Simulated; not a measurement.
# Magnetic state of EuCu2Ge2 from several starts

Wanted: the moments of EuCu2Ge2 and the energy of each order that was tried.

Method: PBEsol with U = 6 eV on Eu f; plane-wave spin-polarised DFT, collinear, default PAW files, self-consistent single point.

**1. The starting structure**

The structure is tetragonal, space group I4/mmm (No. 139). Conventional cell: a = 4.167 Å, b = 4.167 Å, c = 10.176 Å, α = 90.00°, β = 90.00°, γ = 90.00°. Eu has 8 Ge at 3.21 Å and 8 Cu at 3.29 Å nearest. Cu has 4 Ge at 2.45 Å and 4 Cu at 2.95 Å and 4 Eu at 3.29 Å nearest. Nearest to Ge lie 4 Cu at 2.45 Å and 1 Ge at 2.53 Å and 4 Eu at 3.21 Å. Farther neighbours are not listed.

Coordinates:

```cif
data_structure
_symmetry_space_group_name_H-M 'I4/mmm'
_symmetry_Int_Tables_number 139
_cell_length_a 4.1673
_cell_length_b 4.1673
_cell_length_c 10.1762
_cell_angle_alpha 90.000
_cell_angle_beta 90.000
_cell_angle_gamma 90.000
_cell_volume 176.73
loop_
_atom_site_label
_atom_site_type_symbol
_atom_site_symmetry_multiplicity
_atom_site_Wyckoff_symbol
_atom_site_fract_x
_atom_site_fract_y
_atom_site_fract_z
_atom_site_occupancy
Eu1 Eu 2 a 0.00000 0.00000 0.00000 1
Cu1 Cu 4 d 0.50000 0.00000 0.25000 1
Ge1 Ge 4 e 0.50000 0.50000 0.12408 1
```

**2. Run 1 (ferro +)**

A self-consistent run from these starting moments shows which magnetic state they lead to.

All moments start parallel, the simplest order.

File input.yaml:

```yaml
crystal:
  lattice:
    - [-2.0836735606, 2.0836735606, 5.0880753189]
    - [2.0836735606, -2.0836735606, 5.0880753189]
    - [2.0836735606, 2.0836735606, -5.0880753189]
  atoms:
    - { symbol: Eu, position: [0.0, 0.0, 0.0], spin: 7.0 }
    - { symbol: Cu, position: [0.25, 0.75, 0.5] }
    - { symbol: Cu, position: [0.75, 0.25, 0.5] }
    - { symbol: Ge, position: [0.62407861, 0.62407861, 0.0] }
    - { symbol: Ge, position: [0.37592139, 0.37592139, 0.0] }
magnetization:
  spin_polarized: true
kpoints:
  mp_grid: { grid: [14, 14, 14] }
hamiltonian:
  xc: pbesol
  hubbard:
    sites: [{ species: Eu, l: f, u_eff: 6.0 }]
    projectors: ortho-atomic
scf:
  occupations: { method: fermi_dirac, width: 0.1 }
  lower_state_search: "off"
checkpoint:
  write: ground.run
  compress: false
  write_wavefunctions: false
  write_every: 100000
```

Run with:

```sh
$ dft run input.yaml --threads 4 --pin off --max-ram 8192MiB --backend cpu --events-out ev --progress --plain --runs-dir out
```

Numbers of over 12 decimals in the logs are rounded to 6 here.

The log of the run:

```text
Engine: dft, aarch64-unknown-linux-gnu
Pseudopotentials: kind: paw
Pseudopotential: Eu, paw, valence charge 17, recommended cutoff 420 eV (normal), Eu.paw
Pseudopotential: Cu, paw, valence charge 19, recommended cutoff 420 eV (normal), Cu.paw
Pseudopotential: Ge, paw, valence charge 14, recommended cutoff 420 eV (normal), Ge.paw
Functional definition: PBEsol
  exchange = pbesol_x
  correlation = pbesol_c
Crystal: 5 atoms, lattice volume = 88.363 Å³
Basis set: ecut = 420 eV, 1677 PW (Γ)
Bands: 54, of which v1, the nominal top of the filled ones, is band 42 counted from 1 (41 counted from 0)
Symmetry: 16 space group operations
Space group: I4/mmm (ITA 139), of the structure as read, at distance tolerance 4.5e-5 Å
Magnetic group: BNS 139.531 (UNI 1191), of the structure as read, at distance tolerance 4.5e-5 Å
k-points: 244 of 2744
Non-local potential: Eu, projectors of the file, l = 0: 3, l = 1: 2, l = 2: 2, l = 3: 3
Non-local potential: Cu, projectors of the file, l = 0: 3, l = 1: 2, l = 2: 3, l = 3: 1
Non-local potential: Ge, projectors of the file, l = 0: 2, l = 1: 2, l = 2: 3, l = 3: 1
PAW form: soft (Blöchl's): semilocal exchange-correlation on the pseudo side does not see the compensation charge
PAW frozen core: Eu, regenerated for the run's functional, and the local potential with it (the file was generated under x = pbe(κ = 0.804, μ = 0.219515), c = pbe(β = 0.066725))
PAW frozen core: Cu, regenerated for the run's functional, and the local potential with it (the file was generated under x = pbe(κ = 0.804, μ = 0.219515), c = pbe(β = 0.066725))
PAW frozen core: Ge, regenerated for the run's functional, and the local potential with it (the file was generated under x = pbe(κ = 0.804, μ = 0.219515), c = pbe(β = 0.066725))
PAW one-centre angular grid: Eu, 590 points (default); XC on 64 Gauss nodes
PAW one-centre angular grid: Cu, 590 points (default); XC on 64 Gauss nodes
PAW one-centre angular grid: Ge, 590 points (default); XC on 64 Gauss nodes
Initial density: superposition of atomic densities (chi_scale 0.1, normalization cell)
Starting moments: Σ|m| = 7 μB on 1 of 5 sites
Initial wavefunctions: pseudopotential atomic-orbital guess
Functional: x = pbesol(κ = 0.804, μ = 0.123457), c = pbesol(β = 0.046)
SCF iter   1: F=—  HF=-30354.844868 eV  |F-HF|=—  |Δ(HF+E_count)|=         —  Δρ=2.65e-1 (↑2.65e-1 ↓2.20e-1)  dr2=6.84e1  dr2_m=2.95e1  M=7.474 μB ∫|m|=7.717 μB  β_m=1.00  ethr=3.10e-3  ⟨swp⟩=6.1  Hψ=86218  notcnv=0  defer=28
preconditioner: auto → Kerker (q_TF=auto, 2.700 Å⁻¹)  [metal: Δε(μ)=0.003 eV  Ē_g=14.998 eV  σ=0.100 eV  W_gap=0.01  n_scr=32 (ndim 8)  ℏωp=31.8 eV  f_vac=0.000  D(μ)=4.37/eV (n_scr^D=32)]
spin=Collinear: Kerker preconditioning applied to the charge; magnetization (m = ρ↑ − ρ↓) channel mixes plain (no charge-response kernel on spin).
SCF iter   2: F=—  HF=-30345.075172 eV  |F-HF|=—  |Δ(HF+E_count)|=    9.77e0  Δρ=6.43e-2 (↑6.43e-2 ↓5.32e-2)  dr2=4.42e0  dr2_m=5.15e-1  M=7.106 μB ∫|m|=7.266 μB  β_m=1.00  ethr=3.10e-3  ⟨swp⟩=3.6  Hψ=72182  notcnv=0  defer=1996
SCF iter   3: F=—  HF=-30346.161285 eV  |F-HF|=—  |Δ(HF+E_count)|=    1.09e0  Δρ=2.36e-2 (↑2.36e-2 ↓1.44e-2)  dr2=1.45e0  dr2_m=5.62e-2  M=7.078 μB ∫|m|=7.229 μB  β_m=1.00  ethr=3.10e-3  ⟨swp⟩=2.6  Hψ=55359  notcnv=0  defer=2355
SCF iter   4: F=—  HF=-30348.364220 eV  |F-HF|=—  |Δ(HF+E_count)|=    2.20e0  Δρ=1.17e-2 (↑1.17e-2 ↓1.01e-2)  dr2=3.77e-1  dr2_m=1.40e-2  M=7.014 μB ∫|m|=7.151 μB  β_m=1.00  ethr=1.74e-3  ⟨swp⟩=3.1  Hψ=52475  notcnv=0  defer=2181
SCF iter   5: F=—  HF=-30349.761474 eV  |F-HF|=—  |Δ(HF+E_count)|=    1.40e0  Δρ=3.83e-3 (↑3.83e-3 ↓3.40e-3)  dr2=4.68e-2  dr2_m=7.66e-4  M=7.026 μB ∫|m|=7.153 μB  β_m=1.00  ethr=4.54e-4  ⟨swp⟩=2.0  Hψ=44780  notcnv=0  defer=2184
SCF iter   6: F=—  HF=-30350.377983 eV  |F-HF|=—  |Δ(HF+E_count)|=   6.17e-1  Δρ=9.12e-3 (↑9.12e-3 ↓7.63e-3)  dr2=1.55e-1  dr2_m=4.29e-3  M=7.001 μB ∫|m|=7.122 μB  β_m=0.30  ethr=5.64e-5  ⟨swp⟩=2.2  Hψ=50503  notcnv=0  defer=2148
SCF iter   7: F=—  HF=-30350.693374 eV  |F-HF|=—  |Δ(HF+E_count)|=   3.15e-1  Δρ=2.99e-3 (↑2.99e-3 ↓2.32e-3)  dr2=1.98e-2  dr2_m=9.40e-4  M=7.021 μB ∫|m|=7.140 μB  β_m=1.00  ethr=5.64e-5  ⟨swp⟩=2.3  Hψ=48737  notcnv=0  defer=2147
SCF iter   8: F=—  HF=-30350.817627 eV  |F-HF|=—  |Δ(HF+E_count)|=   1.24e-1  Δρ=3.32e-3 (↑3.32e-3 ↓2.61e-3)  dr2=1.50e-2  dr2_m=7.03e-4  M=7.018 μB ∫|m|=7.136 μB  β_m=1.00  ethr=2.38e-5  ⟨swp⟩=2.2  Hψ=43401  notcnv=0  defer=2147
SCF iter   9: F=—  HF=-30350.879867 eV  |F-HF|=—  |Δ(HF+E_count)|=   6.22e-2  Δρ=2.59e-3 (↑2.59e-3 ↓2.57e-3)  dr2=1.28e-2  dr2_m=1.02e-4  M=7.011 μB ∫|m|=7.129 μB  β_m=1.00  ethr=1.81e-5  ⟨swp⟩=2.1  Hψ=42658  notcnv=0  defer=2147
SCF iter  10: F=—  HF=-30350.907245 eV  |F-HF|=—  |Δ(HF+E_count)|=   2.74e-2  Δρ=8.22e-4 (↑8.22e-4 ↓8.19e-4)  dr2=1.57e-3  dr2_m=3.01e-5  M=7.012 μB ∫|m|=7.129 μB  β_m=0.30  ethr=1.54e-5  ⟨swp⟩=2.3  Hψ=31799  notcnv=0  defer=2147
Mixer restart at iter 10: flushing history
spin-set hold released at iteration 10 (site moments contracting): the magnetisation degrees of freedom join the quasi-Newton model from the next iteration; the mixer history was flushed
SCF iter  11: F=—  HF=-30350.919330 eV  |F-HF|=—  |Δ(HF+E_count)|=   1.21e-2  Δρ=3.95e-4 (↑3.11e-4 ↓3.95e-4)  dr2=2.70e-4  dr2_m=2.98e-5  M=7.012 μB ∫|m|=7.129 μB  β_m=0.65  ethr=1.89e-6  ⟨swp⟩=2.5  Hψ=36759  notcnv=0  defer=2144
SCF iter  12: F=—  HF=-30350.932609 eV  |F-HF|=—  |Δ(HF+E_count)|=   1.33e-2  Δρ=1.46e-3 (↑1.46e-3 ↓1.36e-3)  dr2=4.05e-3  dr2_m=1.09e-4  M=7.012 μB ∫|m|=7.127 μB  β_m=0.47  ethr=3.25e-7  ⟨swp⟩=3.0  Hψ=52608  notcnv=0  defer=2140
SCF iter  13: F=—  HF=-30350.931584 eV  |F-HF|=—  |Δ(HF+E_count)|=   1.02e-3  Δρ=3.23e-4 (↑3.23e-4 ↓2.34e-4)  dr2=5.68e-5  dr2_m=4.07e-5  M=7.012 μB ∫|m|=7.127 μB  β_m=0.59  ethr=3.25e-7  ⟨swp⟩=2.3  Hψ=50105  notcnv=0  defer=2121
SCF iter  14: F=—  HF=-30350.931594 eV  |F-HF|=—  |Δ(HF+E_count)|=   1.03e-5  Δρ=9.93e-5 (↑7.07e-5 ↓9.93e-5)  dr2=8.69e-6  dr2_m=2.80e-6  M=7.012 μB ∫|m|=7.128 μB  β_m=0.68  ethr=6.84e-8  ⟨swp⟩=2.0  Hψ=37452  notcnv=0  defer=2119
SCF iter  15: F=—  HF=-30350.931605 eV  |F-HF|=—  |Δ(HF+E_count)|=   1.02e-5  Δρ=9.19e-5 (↑9.19e-5 ↓6.74e-5)  dr2=1.45e-5  dr2_m=9.80e-7  M=7.012 μB ∫|m|=7.128 μB  β_m=0.65  ethr=1.05e-8  ⟨swp⟩=2.0  Hψ=40941  notcnv=0  defer=2119
SCF iter  16: F=—  HF=-30350.931602 eV  |F-HF|=—  |Δ(HF+E_count)|=   2.56e-6  Δρ=1.27e-5 (↑1.27e-5 ↓1.06e-5)  dr2=3.75e-7  dr2_m=4.49e-8  M=7.012 μB ∫|m|=7.128 μB  β_m=0.69  ethr=1.05e-8  ⟨swp⟩=2.0  Hψ=33571  notcnv=0  defer=2119
iter 17 met the thresholds in force, and the SCF goes on: an eigenvalue changes by 0.82 meV, over its tolerance of 0.50 meV (output.eigenvalues, Limitations)
SCF iter  17: F=-30350.931602 eV  HF=-30350.931602 eV  |F-HF|=1.74e-8  |Δ(HF+E_count)|=   1.47e-7  Δρ=6.61e-6 (↑6.60e-6 ↓6.61e-6)  dr2=8.82e-8  dr2_m=2.31e-9  M=7.012 μB ∫|m|=7.128 μB  β_m=0.84  ethr=1.20e-10  ⟨swp⟩=10.1  Hψ=116235  notcnv=0
SCF iter  18: F=-30350.931602 eV  HF=-30350.931602 eV  |F-HF|=1.26e-8  |Δ(HF+E_count)|=   2.18e-8  Δρ=1.50e-6 (↑1.45e-6 ↓1.50e-6)  dr2=9.53e-9  dr2_m=4.71e-11  M=7.012 μB ∫|m|=7.128 μB  ethr=1.06e-10  ⟨swp⟩=1.4  Hψ=67041  notcnv=0
SCF 1 converged in 18 iterations: F = -30350.931602 eV  dr2 = 9.53e-9
  greatest PAW one-centre occupation: 1.000 electrons in one spin orbital (limit 2), on the Cu atom at site 2 (counted from 0), in its partial waves of l = 0
SCF converged after 18 iterations
an eigenvalue changed by more than its tolerance at an iteration that met the thresholds in force, so the SCF went on 1 time: the last check found none over its tolerance
Magnetization: 7.0124 μB (45.0062 up, 37.9938 down)
Absolute magnetization: 7.1290 μB (∫|ρ↑−ρ↓|, with the PAW one-centre terms)
Spin contamination: 0.0844 ħ² per cell (⟨S²⟩ above its minimum at these occupations)
Per-site moments (μB) at R_I (Å): [(6.877827, 1.322425), (-0.00668752, 1.009038), (-0.00668752, 1.009038), (-0.012451, 1.009038), (-0.012451, 1.009038)]
Free energy (F): -30350.931602 eV
Harris-Foulkes:  -30350.931602 eV  (|F-HF|=1.26e-8)
Internal energy: -30350.876957 eV  (E = F + TS)
E sigma→0 (E₀):  -30350.904280 eV
Entropy (-TS):   -0.054645 eV (-10.929 meV/atom)
Fermi energy:    13.250754 eV
--- Per-component energies (eV) ---
  E_band       = -986.001835
  E_kinetic    = 1178.035658
  E_local      = -15929.807213  (includes V_loc(G=0)·N_el)
  E_nonlocal   = 2102.719076
  E_hartree    = 7000.392595
  E_xc         = -505.895890
  E_vxc        = -565.289334  (∫ρ·V_xc dr)
  E_hubbard    = 0.292141  (on-site DFT+U / exact-exchange correction)
  E_vhub       = -20.184492  (the Hubbard potential's part of the band-sum identity)
  E_paw        = -13500.395406  (= ΣΔE_a)
  E_vpaw       = -1752.259185  (= ΣTr[D̂ρ^β])
  E_aug_tail   = 0.001289  (compensation charges beyond the density's cutoff)
  E_ewald      = -10699.054315
  E_core_change = 2.835108  (= ΣΔE_core)
  E_smearing   = -0.054645  (= −TS)
  E_closure    = -0.000000  (closes the sum)
  Σ components = -30350.931602   (vs F -30350.931602, Δ=0.00e0)
Occupation matrices written to <dir>
```

It took 60 s on 4 threads of Arm Neoverse V2, shared host; peak memory 1.9 GiB; 3.8 min of CPU time.

Site moment by atom:

```csv
atom,site moment (μB)
Eu1,6.88
Cu2,-0.01
Cu3,-0.01
Ge4,-0.01
Ge5,-0.01
```

The run ends ferromagnetic, with moments up to 6.88 μB.

**3. Start 2: antiferro q=(0,0,1/2) +−**

Wavevectors q are in fractions of the reciprocal vectors of the first cell as typed.

Opposed moments come next; the k mesh has the same density, so that energies compare.

The cell is doubled to 10 atoms to hold this order.

input.yaml, the sections that differ from step 2:

```yaml
crystal:
  lattice:
    - [-2.0836735606, 2.0836735606, 5.0880753189]
    - [2.0836735606, -2.0836735606, 5.0880753189]
    - [4.1673471212, 4.1673471212, -10.1761506378]
  atoms:
    - { symbol: Eu, position: [0.0, 0.0, 0.0], spin: 7.0 }
    - { symbol: Eu, position: [0.0, 0.0, 0.5], spin: -7.0 }
    - { symbol: Cu, position: [0.25, 0.75, 0.25] }
    - { symbol: Cu, position: [0.25, 0.75, 0.75] }
    - { symbol: Cu, position: [0.75, 0.25, 0.25] }
    - { symbol: Cu, position: [0.75, 0.25, 0.75] }
    - { symbol: Ge, position: [0.62407861, 0.62407861, 0.0] }
    - { symbol: Ge, position: [0.62407861, 0.62407861, 0.5] }
    - { symbol: Ge, position: [0.37592139, 0.37592139, 0.0] }
    - { symbol: Ge, position: [0.37592139, 0.37592139, 0.5] }
kpoints:
  mp_grid: { grid: [14, 14, 7] }
output:
  write_density: true
  write_potential: true
  elf: true
  volumetric_format: npy
# magnetization, hamiltonian, scf, checkpoint: as in step 2
```

The log of the run:

```text
[...]
Crystal: 10 atoms, lattice volume = 176.727 Å³
Basis set: ecut = 420 eV, 3379 PW (Γ)
Bands: 108, of which v1, the nominal top of the filled ones, is band 83 counted from 1 (82 counted from 0)
Symmetry: 8 space group operations
[...]
k-points: 228 of 1372
[...]
Starting moments: Σ|m| = 14 μB on 2 of 10 sites
Starting magnetic order: antiferromagnet; a translation exchanges its spin sublattices: spin-degenerate at every k-point
[...]
SCF iter   1: F=—  HF=-60709.847738 eV  |F-HF|=—  |Δ(HF+E_count)|=         —  Δρ=2.44e-1 (↑2.44e-1 ↓2.44e-1)  dr2=1.39e2  dr2_m=5.91e1  M=0.000 μB ∫|m|=15.392 μB  β_m=1.00  ethr=3.10e-3  ⟨swp⟩=4.9  Hψ=77341  notcnv=0  defer=1056
[...]
SCF iter  18: F=-60701.867006 eV  HF=-60701.867006 eV  |F-HF|=4.28e-8  |Δ(HF+E_count)|=   4.48e-8  Δρ=1.79e-6 (↑1.79e-6 ↓1.79e-6)  dr2=2.37e-8  dr2_m=2.40e-10  M=0.000 μB ∫|m|=14.212 μB  ethr=6.02e-11  ⟨swp⟩=12.6  Hψ=112192  notcnv=0
SCF 1 converged in 18 iterations: F = -60701.867006 eV  dr2 = 2.37e-8
[...]
SCF converged after 18 iterations
Magnetization: 0.0000 μB (83.0000 up, 83.0000 down)
Absolute magnetization: 14.2345 μB (∫|ρ↑−ρ↓|, with the PAW one-centre terms)
[...]
Per-site moments (μB) at R_I (Å): [(6.878488, 1.322425), (-6.878488, 1.322425), (-1.6827975273524236e-16, 1.009038), (-7.51998034329185e-17, 1.009038), (1.4945881465051104e-17, 1.009038), (-2.1890220368058523e-16, 1.009038), (0.00425659, 1.009038), (-0.00425659, 1.009038), (0.00425659, 1.009038), (-0.00425659, 1.009038)]
Free energy (F): -60701.867006 eV
[...]
Internal energy: -60701.758509 eV  (E = F + TS)
E sigma→0 (E₀):  -60701.812758 eV
Entropy (-TS):   -0.108497 eV (-10.850 meV/atom)
Fermi energy:    13.254779 eV
[...]
--- Band table (eV; the first three rows and the last of 456) ---
  k-point 0 ↑: bands = [... 79 lower, 11.8644, 11.8690, 11.9165, 11.9740, 13.7011, 14.6365, 14.6396, 15.4498, ... 21 higher]
  k-point 1 ↑: bands = [... 79 lower, 11.9106, 11.9317, 11.9499, 11.9962, 13.3717, 14.0912, 15.1186, 15.6619, ... 21 higher]
  k-point 2 ↑: bands = [... 79 lower, 11.9448, 11.9647, 12.1071, 12.1146, 12.9114, 13.2978, 16.0048, 16.2388, ... 21 higher]
  k-point 227 ↓: bands = [... 79 lower, 12.5408, 12.9294, 13.1311, 13.2265, 13.8531, 13.9112, 15.3047, 15.7155, ... 21 higher]
Occupation matrices written to <dir>
```

It took 1.8 min on 4 threads; peak memory 5.7 GiB.

Site moment by atom:

```csv
atom,site moment (μB)
Eu1,6.88
Eu2,-6.88
Cu3,0.00
Cu4,0.00
Cu5,0.00
Cu6,0.00
Ge7,0.00
Ge8,0.00
Ge9,0.00
Ge10,0.00
```

The run ends antiferromagnetic, with moments up to 6.88 μB, 0.380 meV an atom below the first run in free energy.

[end of part 1 of 2]

[Logs and program files are shortened in this print: banners, set-up blocks, solver, clock and traceback lines can be left out without a mark of their own.]

[Logs are printed without paths, hosts, clocks, repeated set-up lines and the standing remarks that a program may print on its own settings, such as how far it seeks lower states.]

[Hosts, paths, dates, database ids (printed as entryN), source tags and the programs' standing remarks are cut or masked in the printed files.]

[Where a cell is said to come from a database of computed structures, the database is the Materials Project.]
